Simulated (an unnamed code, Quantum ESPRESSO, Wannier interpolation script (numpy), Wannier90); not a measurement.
# FeB: anomalous Hall and Nernst conductivities from Wannier functions, part 2 of 2

Wanted: a Wannier model of FeB with spin–orbit coupling, checked against the run, and its Hall response.

Quantum ESPRESSO and Wannier90; PBE, plane waves, spinors with spin–orbit coupling; Wannier interpolation.

So far. Step 2 (The state with spin–orbit coupling): The run ends ferromagnetic, in the typed pattern.

## 9. Berry-phase sums

The Berry curvature peaks sharply where spin–orbit coupling splits states near the Fermi energy, so the sum is repeated on finer meshes, and a temperature smooths the occupation step.

A script takes Wannier90's subspace and gauge as they are, with no iterations of its own, and reads the exact spin matrices. Pairs of states closer than 0.02 eV are damped in the spin and orbital sums (the key broadening serves the optics alone). Meshes are rounded to multiples of the Wannier mesh, and the results are averaged over the point group, which imposes its zeros and equalities. Vectors are given as (σ_yz, σ_zx, σ_xy). The axis is that of the majority spin, which the programs print as a positive magnetization (up less down electrons); the magnetic moment of electrons points against their spin, so papers that count along it give the other sign.

berry.in reads:

```
seed = w
model = wannier90
reduce_mesh = true
fermi_energy = 18.45603
temperature = 300
threads = 4
electrons = 22
moments = 0.000 0.000 1.648  0.000 -0.000 1.648  0.000 0.000 -0.042  0.000 -0.000 -0.042
meshes = 15 15 15  30 30 30  45 45 45
outer_window = 4.3 70.07
frozen_window = 4.3 21.46
broadening = 0.05
plane = -0.5 -0.5 -0.0  1 0 0  0 1 0
plane_points = 61
node_window = 0.2
node_mesh = 10
```

Run with:

```console
python berry.py berry.in
```

Wall time 1.9 min (4 threads of Arm Neoverse V1, shared host); peak memory 1 GiB; 4.5 min of CPU time.

The model follows the run's bands within 1.5 eV of the Fermi energy to 7.9 meV r.m.s. and 63 meV at worst, inside the 50 and 400 meV that were set as limits.

On the meshes from coarse to fine the Hall conductivity along the spin axis at 300 K reads -401, -372 and -325 S/cm. The last step changes it by about 15 %, so the sum is not converged.

On the meshes from coarse to fine the spin Hall component z:xy at 300 K reads -88, -60 and -53 (hbar/e) S/cm. The last step changes it by about 13 %, so the sum is not converged.

T = 300 K, mesh [45, 45, 45]. Table of anomalous Hall conductivity, xy by shift of the Fermi energy, zero at the neutral filling:

```
shift of the Fermi energy (eV)  anomalous Hall conductivity, xy (S/cm)
                         -1.50                                    -908
                         -1.40                                   -1254
                         -1.35                                   -1439
                         -1.25                                   -1840
                         -1.20                                   -1700
                         -1.10                                   -1091
                         -1.00                                    -562
                         -0.95                                    -475
                         -0.85                                    -310
                         -0.75                                    -429
                         -0.70                                    -498
                         -0.60                                    -489
                         -0.55                                    -493
                         -0.45                                    -430
                         -0.35                                    -238
                         -0.30                                    -219
                         -0.20                                    -270
                         -0.10                                    -308
                         -0.05                                    -320
                          0.00                                    -325
                          0.05                                    -359
                          0.10                                    -424
                          0.20                                    -572
                          0.30                                    -370
                          0.35                                    -215
                          0.45                                    -289
                          0.55                                    -269
                          0.60                                    -341
                          0.70                                    -308
                          0.75                                    -282
                          0.85                                   -75.1
                          0.95                                   -18.9
                          1.00                                   -90.4
                          1.10                                    -154
                          1.20                                    -191
                          1.25                                    -286
                          1.35                                    -338
                          1.40                                    -353
                          1.50                                    -158
```

T = 300 K, mesh [45, 45, 45]. Table of spin Hall conductivity, z:xy by shift of the Fermi energy, zero at the neutral filling:

```
shift of the Fermi energy (eV)  spin Hall conductivity, z:xy ((hbar/e) S/cm)
                         -1.50                                          -407
                         -1.40                                          -381
                         -1.35                                          -355
                         -1.25                                          -475
                         -1.20                                          -578
                         -1.10                                          -310
                         -1.00                                         -90.1
                         -0.95                                         -58.1
                         -0.85                                            22
                         -0.75                                          -3.5
                         -0.70                                         -14.2
                         -0.60                                          13.4
                         -0.55                                          30.5
                         -0.45                                          62.2
                         -0.35                                          73.6
                         -0.30                                          48.6
                         -0.20                                         -10.8
                         -0.10                                         -60.6
                         -0.05                                           -66
                          0.00                                         -52.9
                          0.05                                         -38.9
                          0.10                                         -46.1
                          0.20                                         -53.4
                          0.30                                          17.3
                          0.35                                          60.4
                          0.45                                           165
                          0.55                                           160
                          0.60                                           149
                          0.70                                           141
                          0.75                                           146
                          0.85                                           110
                          0.95                                           176
                          1.00                                           190
                          1.10                                           165
                          1.20                                           167
                          1.25                                           200
                          1.35                                           257
                          1.40                                           276
                          1.50                                           237
```

Sign(Ω) log10(1 + |Ω|/Å²), Ω along z of the filled states over k along [1.0, 0.0, 0.0] and k along [0.0, 1.0, 0.0].

Values, 12 rows by 16 columns, each cell a mean:
```
 0.165  0.346  0.283  0.149  0.104  0.076  0.065  0.079  0.084  0.072  0.077  0.109  0.153  0.220  0.256  0.161
 0.364  0.339  0.148  0.093  0.089  0.069  0.034  0.055  0.071  0.060  0.056  0.077  0.127  0.184  0.229  0.280
 0.161  0.144  0.056  0.020  0.038  0.039  0.024  0.003  0.031  0.066  0.046  0.047  0.069  0.113  0.155  0.161
 0.099  0.101  0.063  0.037 -0.059 -0.028  0.037  0.032 -0.005 -0.008  0.069  0.045  0.044  0.060  0.087  0.104
 0.069  0.061  0.039  0.031  0.029 -0.075 -0.074  0.015  0.044  0.004 -0.017  0.052  0.056  0.053  0.062  0.073
 0.078  0.063  0.021  0.012  0.029  0.037 -0.044 -0.092 -0.021  0.040  0.021 -0.019  0.033  0.066  0.074  0.084
 0.084  0.074  0.066  0.033 -0.019  0.021  0.040 -0.021 -0.092 -0.044  0.037  0.029  0.012  0.021  0.063  0.078
 0.073  0.062  0.053  0.056  0.052 -0.017  0.004  0.044  0.015 -0.074 -0.075  0.029  0.031  0.039  0.061  0.069
 0.104  0.087  0.060  0.044  0.045  0.069 -0.008 -0.005  0.032  0.037 -0.028 -0.059  0.037  0.063  0.101  0.099
 0.161  0.155  0.113  0.069  0.047  0.046  0.066  0.031  0.003  0.024  0.039  0.038  0.020  0.056  0.144  0.161
 0.280  0.229  0.184  0.127  0.077  0.056  0.060  0.071  0.055  0.034  0.069  0.089  0.093  0.148  0.339  0.364
 0.161  0.256  0.220  0.153  0.109  0.077  0.072  0.084  0.079  0.065  0.076  0.104  0.149  0.283  0.346  0.165
```
Columns: k along [1.0, 0.0, 0.0] from -0.5 to 0.5; rows upwards: k along [0.0, 1.0, 0.0] from -0.5 to 0.5.

Touching points found near the Fermi energy:

```
     k1       k2       k3  lower band of the model  E - EF (eV)  Chern number (0: line or unresolved)
      0     -0.5   0.3086                       21        0.108                                     0
    0.5        0   0.3086                       21        0.108                                     0
-0.4092  -0.3748   0.1722                       23        0.051                                     0
    0.5        0  -0.3086                       21        0.108                                     0
      0      0.5  -0.3086                       21        0.108                                     0
 0.2242   -0.237        0                       23       -0.003                                     0
 -0.237   0.2242        0                       23       -0.003                                     0
 0.2941   -0.474   0.1545                       23        0.123                                     0
 -0.474   0.2941   0.1545                       23        0.123                                     0
 0.4486  -0.3102        0                       23        0.179                                     0
-0.3102   0.4486        0                       23        0.179                                     0
-0.1928   0.1928     -0.5                       21       -0.056                                     0
 0.1928  -0.1928     -0.5                       21       -0.056                                     0
-0.1036  -0.1036  -0.1583                       22       -0.143                                     0
-0.2321   0.2288        0                       23       -0.009                                     0
 0.2288  -0.2321        0                       23       -0.009                                     0
-0.3604   0.2992        0                       23        0.128                                     0
 0.2992  -0.3604        0                       23        0.128                                     0
-0.2269    0.234        0                       23       -0.007                                     0
  0.234  -0.2269        0                       23       -0.007                                     0
-0.3783    0.262  -0.1766                       23       -0.029                                    -1
  0.262  -0.3783  -0.1766                       23       -0.029                                    -1
 -0.257   0.2062        0                       23        0.078                                     0
 0.2062   -0.257        0                       23        0.078                                     0
 0.3783   -0.262  -0.1766                       23       -0.029                                    -1
 -0.262   0.3783  -0.1766                       23       -0.029                                    -1
   -0.5     -0.5  -0.3734                       24        -0.15                                     0
-0.3835  -0.3835  -0.2038                       22        0.072                                     0
-0.2089   0.2089     -0.5                       23       -0.066                                     0
 0.2089  -0.2089     -0.5                       23       -0.066                                     0
 0.1256   0.1256  -0.1848                       23        0.195                                     0
  0.295  -0.4753  -0.1543                       23        0.122                                     0
-0.1512  -0.1512   0.0896                       23          0.1                                     0
```

Lorentzian half width 0.05 eV; sound only where both levels lie in the frozen window. The interband conductivity by photon energy:

```
photon energy (eV)  Re xx (S/cm)  Re yy (S/cm)  Re zz (S/cm)  Re xy (S/cm)  Im xy (S/cm)
            0.0000          2098          2018          3537          -263             0
            0.2500          2654          2165          1819          -157           -98
            0.5000          3419          2896          1338          -111           -85
            0.7500          3368          2856          1966           -83           -59
            1.0000          3346          4048          2213           -31           -64
            1.2500          3391          4301          2101           -86           -26
            1.5000          5510          5306          2806           -33           -87
            1.7500          6017          5706          3045           -28             2
            2.0000          5815          4866          3433          -102             5
            2.2500          5532          4328          4599          -106           -29
            2.5000          5939          4526          4152          -133           -63
            2.7500          6895          4606          4157           -80          -102
            3.0000          6580          4419          4203           -67          -136
            3.2500          6089          4228          4168            -8          -106
            3.5000          6048          4574          4844           -54           -84
            3.7500          5530          4845          5377            -3          -111
            4.0000          4541          5872          5859           -13           -75
            4.2500          4171          6670          5454           -12           -98
            4.5000          4074          7032          5580             5           -87
            4.7500          4684          7335          5499             3           -74
            5.0000          5882          7329          5688            -4           -78
            5.2500          6854          7108          5512             9          -102
            5.5000          7019          6891          4816            33           -75
            5.7500          6516          6740          4546            -1           -55
            6.0000          6374          6294          4643            33           -95
```

## 10. Spin Hall conductivity by postw90

postw90 gives one component by its own formula, as a check of size and sign.

w.win reads:

```
(the same file with)
berry = true
berry_task = shc
shc_method = qiao
berry_kmesh = 15 15 15
shc_alpha = 1
shc_beta = 2
shc_gamma = 3
kubo_adpt_smr = false
kubo_smr_fixed_en_width = 0.1
fermi_energy_min = 17.4560
fermi_energy_max = 19.4560
fermi_energy_step = 0.1
```

Run with:

```console
OMP_NUM_THREADS=1 mpirun -n 4 postw90.x w > shc.out
```

T = 0 K, mesh [15, 15, 15]. Spin Hall conductivity, z:xy against shift of the Fermi energy, zero at the Fermi energy typed for the model:

```
shift of the Fermi energy (eV)  spin Hall conductivity, z:xy ((hbar/e) S/cm)
                        -1.000                                          -137
                        -0.900                                         -51.1
                        -0.800                                            27
                        -0.700                                         -18.6
                        -0.600                                         -38.9
                        -0.500                                          -7.9
                        -0.400                                           1.7
                        -0.300                                           4.8
                        -0.200                                         -36.8
                        -0.100                                         -26.4
                         0.000                                         -45.8
                         0.100                                           4.4
                         0.200                                           126
                         0.300                                          10.5
                         0.400                                          51.9
                         0.500                                          32.9
                         0.600                                          62.2
                         0.700                                          62.6
                         0.800                                          47.3
                         0.900                                          91.7
                         1.000                                           125
```

The scan is centred on the Fermi energy typed for the model. At zero temperature and on this coarse mesh it is a rough check: at zero shift it gives -45.8, and the dense sum at 300 K gave -52.9 for this component. The two also damp close pairs of states differently (0.1 and 0.02 eV), which matters where spin–orbit splittings are that small.

## 11. Summary of results

```
state                                                     : ferromagnetic
anomalous Hall conductivity at 300 K (yz, zx, xy)         : 0, 0, -325 S/cm
anomalous Nernst conductivity at 300 K                    : 0, 0, 0.26 A/(m K), in doubt
spin Hall conductivity z:xy (spin:current,field) at 300 K : -53 (hbar/e) S/cm
Wannier functions                                         : 52, miss along the path 7.9 meV r.m.s. near the Fermi energy
```

**Reading.** At 300 K the intrinsic Hall conductivity along the spin axis is -325 S/cm (in doubt, see below). The spin Hall conductivity z:xy is -53 (hbar/e) S/cm (in doubt, see below). In doubt: the Hall value (not converged in the mesh), the Nernst value (not converged in the mesh) and the spin Hall value (not converged in the mesh; on the coarsest mesh the averaging over the point group removed a part that isn't small against it). A shift of the Fermi energy by ±0.1 eV moves the largest component between -424 and -308 S/cm. The curvature on the map reaches about 4.1 Å². The search found 4 touching points with a Chern number within 0.2 eV of the Fermi energy; their charges sum to -4, so the list is not whole. In the results only the spin Hall component with the spin along the moments is given; where spin–orbit splittings are small, it also hangs on the damping of close pairs (0.02 eV here). Only the intrinsic part is computed; wherever there are carriers, scattering adds side-jump and skew parts of either sign. The typed magnetic state was kept; it was not shown to be the lowest, and a real sample may order otherwise. The cell comes from a database of computed structures and need not be a phase that has been made.

[Logs and program files are shortened in this print: banners, set-up blocks, solver, clock and traceback lines can be left out without a mark of their own.]

[Logs are printed without paths, hosts, clocks, repeated set-up lines and the standing remarks that a program may print on its own settings, such as how far it seeks lower states.]

[Hosts, paths, dates, database ids (printed as entryN), source tags and the programs' standing remarks are cut or masked in the printed files.]

[Where a cell is said to come from a database of computed structures, the database is the Materials Project.]

[Lattice constants of own cells that a recipe calls measured were typed without a cited source.]

[This study's Quantum ESPRESSO runs used version 7.5.]
